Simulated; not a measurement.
# Zn3PIr (model structure): convergence and level of theory in optics

Aim: to see which settings the spectrum of Zn3PIr (model structure) depends on, and what each costs. The cell was made here by substitution or stacking, whether or not such a phase is known. It was built so: All Mn replaced by Zn and N replaced by P in the Pm-3m structure of Mn3IrN.

Main program and level: unnamed code; DFT, PBE, plane-wave PAW, default files, scalar-relativistic, independent-particle optical response without local fields.

## 1. The starting structure

The structure is cubic, space group Pm-3m (No. 221). The conventional cell has a = 3.829 Å, b = 3.829 Å, c = 3.829 Å, α = 90.00°, β = 90.00°, γ = 90.00°. Nearest to Ir lie 12 Zn at 2.71 Å. Nearest to Zn lie 2 P at 1.91 Å and 8 Zn at 2.71 Å and 4 Ir at 2.71 Å. P has 6 Zn at 1.91 Å nearest. All Mn replaced by Zn and N replaced by P in the Pm-3m structure of Mn3IrN. Farther neighbours are not listed.

## 2. Relaxation

Spectra hang on bond lengths, so the cell is first brought to its minimum.

This step: DFT, PBE, plane-wave PAW, default files, scalar-relativistic, relaxation.

input.yaml

```yaml
crystal:
  lattice:
    - [3.82901669, 0.0, 0.0]
    - [0.0, 3.82901669, 0.0]
    - [0.0, 0.0, 3.82901669]
  atoms:
    - { symbol: Ir, position: [0.0, 0.0, 0.0] }
    - { symbol: Zn, position: [0.5, 0.5, 0.0] }
    - { symbol: Zn, position: [0.5, 0.0, 0.5] }
    - { symbol: Zn, position: [0.0, 0.5, 0.5] }
    - { symbol: P, position: [0.5, 0.5, 0.5] }
kpoints:
  mp_grid: { grid: [6, 6, 6] }
scf:
  occupations: { method: fermi_dirac, width: 0.05 }
hamiltonian:
  xc: pbe
  pseudopotentials: { kind: paw }
output:
  forces: true
  stress: true
relax:
  f_tol: 0.02
  max_steps: 50
  cell: {}
```

The run is started by

```console
dft run input.yaml --threads 2 --pin off --max-ram 5120MiB --backend cpu --events-out ev --progress --plain --runs-dir out
```

Numbers of over 12 decimals in the logs are rounded to 6 here.

Log:

```text
Engine: dft, aarch64-unknown-linux-gnu
Pseudopotentials: kind: paw
Pseudopotential: Ir, paw, valence charge 17, recommended cutoff 420 eV (normal), Ir.paw
Pseudopotential: Zn, paw, valence charge 12, recommended cutoff 420 eV (normal), Zn.paw
Pseudopotential: P, paw, valence charge 5, recommended cutoff 420 eV (normal), P.paw
Functional definition: PBE
  parameter kappa = 0.804
[...]
F+E_penalty+E_count = -22644.26598072 eV   max|allowed force component| = 1.742e-29 eV/Å   (the final SCF, on the basis selected at the relaxed cell)
  cell:  # Å, volume = 89.2044 Å³
    - [4.468160, 0, 0]
    - [0, 4.468160, 0]
    - [0, 0, 4.468160]
  atoms:
    - { symbol: Ir, position: [0, 0, 0] }
    - { symbol: Zn, position: [0.5, 0.5, 0] }
    - { symbol: Zn, position: [0.5, 0, 0.5] }
    - { symbol: Zn, position: [0, 0.5, 0.5] }
    - { symbol: P, position: [0.5, 0.5, 0.5] }
[key lines of the parts left out:]
SCF converged after 7 iterations
Free energy (F): -22644.265981 eV
Fermi energy:    10.326040 eV
P = ⅓ Tr σ = -0.0169 GPa (-0.169 kbar)
```

Elapsed: 13 s, on 2 threads of Arm Neoverse V2, shared host; peak memory 0.4 GiB.

The steps of the relaxation:

| step | energy less that of the first step (eV) | largest force component (eV/Å) | pressure (GPa) | volume (Å³) |
| --- | --- | --- | --- | --- |
| 1 | 0.0000 | 0.0000 | 109.44 | 56.14 |
| 2 | -4.2200 | 0.0000 | 53.85 | 64.76 |
| 3 | -6.3553 | 0.0000 | 21.02 | 74.36 |
| 4 | -6.9473 | 0.0000 | 4.64 | 82.14 |
| 5 | -6.9826 | 0.0000 | -0.69 | 85.29 |
| 6 | -6.9839 | 0.0000 | -0.01 | 84.87 |
| 7* | -7.2151 | 0.0000 | 4.39 | 84.87 |
| 8 | -7.2625 | 0.0000 | 1.50 | 87.59 |
| 9 | -7.2687 | 0.0000 | 0.02 | 89.20 |
| 10* | -7.2714 | 0.0000 | -0.02 | 89.20 |

Relaxation steps marked * repeat the geometry before them on a plane-wave basis chosen anew for their cell, so energy and pressure can jump there.

Forces are held to the 48 operations that the run works with; a distortion that breaks them can't arise in this run.

| cell as run | before | after | change |
| --- | --- | --- | --- |
| a (Å) | 3.829 | 4.468 | +16.7 % |
| b (Å) | 3.829 | 4.468 | +16.7 % |
| c (Å) | 3.829 | 4.468 | +16.7 % |
| volume (Å³/atom) | 11.23 | 17.84 | +58.9 % |

The relaxed structure:

```cif
data_structure
_symmetry_space_group_name_H-M 'P 1'
_symmetry_Int_Tables_number 1
_cell_length_a 4.4682
_cell_length_b 4.4682
_cell_length_c 4.4682
_cell_angle_alpha 90.000
_cell_angle_beta 90.000
_cell_angle_gamma 90.000
_cell_volume 89.20
loop_
_atom_site_label
_atom_site_type_symbol
_atom_site_fract_x
_atom_site_fract_y
_atom_site_fract_z
_atom_site_occupancy
Ir1 Ir 0.00000 0.00000 0.00000 1
Zn2 Zn 0.50000 0.50000 0.00000 1
Zn3 Zn 0.50000 0.00000 0.50000 1
Zn4 Zn 0.00000 0.50000 0.50000 1
P5 P 0.50000 0.50000 0.50000 1
```

The relaxation ends with a pressure of -0.02 GPa.

## 3. Spectrum

The spectrum is a sum over vertical transitions between filled and empty bands at the fixed density, so many empty bands are needed.

This step: DFT, PBE, plane-wave PAW, default files, scalar-relativistic, independent-particle optical response without local fields.

input.yaml

```yaml
crystal:
  lattice:
    - [4.468159742, 0.0, 0.0]
    - [0.0, 4.468159742, 0.0]
    - [0.0, 0.0, 4.468159742]
  atoms:
    - { symbol: Ir, position: [0.0, 0.0, 0.0] }
    - { symbol: Zn, position: [0.5, 0.5, 0.0] }
    - { symbol: Zn, position: [0.5, 0.0, 0.5] }
    - { symbol: Zn, position: [0.0, 0.5, 0.5] }
    - { symbol: P, position: [0.5, 0.5, 0.5] }
kpoints:
  mp_grid: { grid: [7, 7, 7] }
scf:
  occupations: { method: fermi_dirac, width: 0.1 }
hamiltonian:
  xc: pbe
  pseudopotentials: { kind: paw }
output:
  optics:
    e_range: [0, 25]
    de: 0.05
    sigma: 0.1
    drude_damping: 0.1
    nscf_kmesh: { grid: [8, 8, 8] }
    bands: auto
```

Log:

```text
[...]
Crystal: 5 atoms, lattice volume = 89.204 Å³
Basis set: ecut = 420 eV, 1743 PW (Γ)
Bands: 35, of which v1, the nominal top of the filled ones, is band 29 counted from 1 (28 counted from 0)
[...]
k-points: 20 of 343
[...]
SCF 1 converged in 11 iterations: F = -22644.286252 eV  dr2 = 1.62e-12
[...]
SCF converged after 11 iterations
Free energy (F): -22644.286252 eV
[...]
Fermi energy:    10.369086 eV
[...]
(head of the table of spectra)
# intraband_term = drude
# n_periodic_directions = 3
# eps1_interband_at_0(xx yy zz xy xz yz) = 200.744107 200.744107 200.744107 0.000000 0.000000 0.000000
# eps1_interband_at_0_completed(xx yy zz) = 200.781974 200.781974 200.781974
# k_sum = mesh_cells
# eps2_relative_error = 0.0030
# drude_weight_relative_error = 0.0116
# eps1_interband_at_0_relative_error = 0.0098
# f_sum_interband_n_eff(xx yy zz) = 38.176176 38.176176 38.176176
# f_sum_interband_n_eff_momentum_only(xx yy zz) = 26.246133 26.246133 26.246133
# fermi_ev = 10.359015
# fermi_mp_grid = 8 8 8
# fermi_mp_shift = 0 0 0
# occupation_method = fermi_dirac
# smearing_width_ev = 1e-1
# drude_damping_ev = 1e-1
# drude_plasma_energy_squared_ev2(xx yy zz xy xz yz) = 7.153816 7.153816 7.153816 0.000000 0.000000 0.000000
# drude_plasma_energy_ev(xx yy zz) = 2.674662 2.674662 2.674662
# f_sum_intraband_n_eff(xx yy zz) = 0.462817 0.462817 0.462817
# f_sum_n_eff(xx yy zz) = 38.638993 38.638993 38.638993 of n_electrons = 58.000000
```

Wall time 99 s (2 threads); peak memory 1.3 GiB.

Read-outs, printed or worked out from the files:

```
main peak of the optical conductivity above 1 eV, first axis : 1.387 eV
centre of weight of the strongest loss peak in the window    : 15.99 eV
Drude plasma energy, first axis                              : 2.675 eV
bands summed                                                 : 137
spectra valid up to                                          : 55.0510 eV
program's estimate of the k-sum error in Im epsilon          : 0.3 %
electrons in the f-sum                                       : 38.64
```

The Im ε, any direction has structure finer than the step of the table below, so its rows give means over 1 eV, whole bins alone (the curve runs from 0.3 to 25 eV). Peaks (eV: height): 1.4: 59.8.

The Im ε, any direction by photon energy; means over each step:

| photon energy (eV) | Im ε, any direction |
| --- | --- |
| 1 | 52.1 |
| 2 | 33.3 |
| 3 | 18.0 |
| 4 | 6.98 |
| 5 | 5.11 |
| 6 | 3.99 |
| 7 | 3.29 |
| 8 | 2.35 |
| 9 | 1.98 |
| 10 | 1.66 |
| 11 | 1.24 |
| 12 | 0.979 |
| 13 | 1.14 |
| 14 | 1.05 |
| 15 | 0.749 |
| 16 | 0.584 |
| 17 | 0.560 |
| 18 | 0.502 |
| 19 | 0.562 |
| 20 | 0.588 |
| 21 | 0.572 |
| 22 | 0.530 |
| 23 | 0.443 |
| 24 | 0.386 |

## 4. Strain, x +2.0 %

How does the response follow a deformation of the cell?

input.yaml, as its differences from that of step 3:

```diff
@@ -2,3 +2,3 @@
   lattice:
-    - [4.468159742, 0.0, 0.0]
+    - [4.5575229368, 0.0, 0.0]
     - [0.0, 4.468159742, 0.0]
```

Log:

```text
[...]
Crystal: 5 atoms, lattice volume = 90.988 Å³
Basis set: ecut = 420 eV, 1783 PW (Γ)
Bands: 35, of which v1, the nominal top of the filled ones, is band 29 counted from 1 (28 counted from 0)
[...]
k-points: 40 of 343
[...]
SCF 1 converged in 12 iterations: F = -22644.271978 eV  dr2 = 4.42e-12
[...]
SCF converged after 12 iterations
Free energy (F): -22644.271978 eV
[...]
Fermi energy:    10.071799 eV
[...]
(head of the table of spectra)
# intraband_term = drude
# n_periodic_directions = 3
[...]
# eps1_interband_at_0_completed(xx yy zz) = 223.114470 206.867010 206.867010
# k_sum = mesh_cells
# eps2_relative_error = 0.0009
# drude_weight_relative_error = 0.0028
# eps1_interband_at_0_relative_error = 0.0071
# f_sum_interband_n_eff(xx yy zz) = 37.921317 37.942525 37.942525
# f_sum_interband_n_eff_momentum_only(xx yy zz) = 26.170722 26.184562 26.184562
# fermi_ev = 10.062684
# fermi_mp_grid = 8 8 8
# fermi_mp_shift = 0 0 0
# occupation_method = fermi_dirac
# smearing_width_ev = 1e-1
# drude_damping_ev = 1e-1
[...]
# drude_plasma_energy_ev(xx yy zz) = 2.665506 2.681329 2.681329
# f_sum_intraband_n_eff(xx yy zz) = 0.468847 0.474430 0.474430
# f_sum_n_eff(xx yy zz) = 38.390164 38.416955 38.416955 of n_electrons = 58.000000
```

Elapsed: 12 min, on 2 threads; peak memory 2.1 GiB; 18 min of CPU time.

Numbers from this step:

```
main peak of the optical conductivity above 1 eV, first axis : 1.352 eV
centre of weight of the strongest loss peak in the window    : 15.74 eV
Drude plasma energy, first axis                              : 2.666 eV
spectra valid up to                                          : 54.2408 eV
program's estimate of the k-sum error in Im epsilon          : 0.09 %
electrons in the f-sum                                       : 38.39
```

The atoms keep their fractional positions in the strained cell; they aren't relaxed.

The conductivity's main peak above 1 eV goes from 1.39 to 1.35 eV, the Drude plasma energy along the first axis stays at 2.67 eV and the centre of weight of the strongest loss peak goes from 16.0 to 15.7 eV, at 7.2 times the base run's time.

## 5. Volume, -2 %

input.yaml, as its differences from that of step 4:

```diff
@@ -2,5 +2,5 @@
   lattice:
-    - [4.5575229368, 0.0, 0.0]
-    - [0.0, 4.468159742, 0.0]
-    - [0.0, 0.0, 4.468159742]
+    - [4.4381711891, 0.0, 0.0]
+    - [0.0, 4.4381711891, 0.0]
+    - [0.0, 0.0, 4.4381711891]
   atoms:
```

Log:

```text
[...]
Crystal: 5 atoms, lattice volume = 87.420 Å³
Basis set: ecut = 420 eV, 1743 PW (Γ)
Bands: 35, of which v1, the nominal top of the filled ones, is band 29 counted from 1 (28 counted from 0)
[...]
k-points: 20 of 343
[...]
SCF 1 converged in 11 iterations: F = -22644.275802 eV  dr2 = 1.58e-12
[...]
SCF converged after 11 iterations
Free energy (F): -22644.275802 eV
[...]
Fermi energy:    10.678016 eV
[...]
(head of the table of spectra)
# intraband_term = drude
# n_periodic_directions = 3
[...]
# eps1_interband_at_0_completed(xx yy zz) = 200.805705 200.805705 200.805705
# k_sum = mesh_cells
# eps2_relative_error = 0.0029
# drude_weight_relative_error = 0.0122
# eps1_interband_at_0_relative_error = 0.0095
# f_sum_interband_n_eff(xx yy zz) = 38.430663 38.430663 38.430663
# f_sum_interband_n_eff_momentum_only(xx yy zz) = 26.325274 26.325274 26.325274
# fermi_ev = 10.668412
# fermi_mp_grid = 8 8 8
# fermi_mp_shift = 0 0 0
# occupation_method = fermi_dirac
# smearing_width_ev = 1e-1
# drude_damping_ev = 1e-1
[...]
# drude_plasma_energy_ev(xx yy zz) = 2.656212 2.656212 2.656212
# f_sum_intraband_n_eff(xx yy zz) = 0.447325 0.447325 0.447325
# f_sum_n_eff(xx yy zz) = 38.877988 38.877988 38.877988 of n_electrons = 58.000000
```

Run time: 90 s. Hardware: 2 threads; peak memory 1.3 GiB.

Read-outs, printed or worked out from the files:

```
main peak of the optical conductivity above 1 eV, first axis : 1.421 eV
centre of weight of the strongest loss peak in the window    : 16.23 eV
Drude plasma energy, first axis                              : 2.656 eV
spectra valid up to                                          : 55.7011 eV
program's estimate of the k-sum error in Im epsilon          : 0.29 %
electrons in the f-sum                                       : 38.88
```

The atoms keep their fractional positions in the strained cell; they aren't relaxed.

The Im ε has structure finer than the step of the table below, so its rows give means over 1 eV, whole bins alone (the curve runs from 0.3 to 25 eV). Peaks (eV: height): base run 1.4: 59.8; volume, -2 % 1.4: 58.8.

The runs together. Im ε against photon energy; means over each step:

| photon energy (eV) | base run | volume, -2 % |
| --- | --- | --- |
| 1 | 52.1 | 51.5 |
| 2 | 33.3 | 34.1 |
| 3 | 18.0 | 18.8 |
| 4 | 6.98 | 6.98 |
| 5 | 5.11 | 5.31 |
| 6 | 3.99 | 4.04 |
| 7 | 3.29 | 3.39 |
| 8 | 2.35 | 2.45 |
| 9 | 1.98 | 2.03 |
| 10 | 1.66 | 1.75 |
| 11 | 1.24 | 1.30 |
| 12 | 0.979 | 0.979 |
| 13 | 1.14 | 1.15 |
| 14 | 1.05 | 1.08 |
| 15 | 0.749 | 0.798 |
| 16 | 0.584 | 0.611 |
| 17 | 0.560 | 0.579 |
| 18 | 0.502 | 0.520 |
| 19 | 0.562 | 0.539 |
| 20 | 0.588 | 0.606 |
| 21 | 0.572 | 0.563 |
| 22 | 0.530 | 0.575 |
| 23 | 0.443 | 0.459 |
| 24 | 0.386 | 0.392 |

The conductivity's main peak above 1 eV goes from 1.39 to 1.42 eV, the Drude plasma energy along the first axis goes from 2.67 to 2.66 eV and the centre of weight of the strongest loss peak goes from 16.0 to 16.2 eV, at about the same cost.

(Continued in part 2 of 2.)

[Logs are printed without paths, hosts, clocks, repeated set-up lines and the standing remarks that a program may print on its own settings, such as how far it seeks lower states.]

[Hosts, paths, dates, database ids (printed as entryN), source tags and the programs' standing remarks are cut or masked in the printed files.]
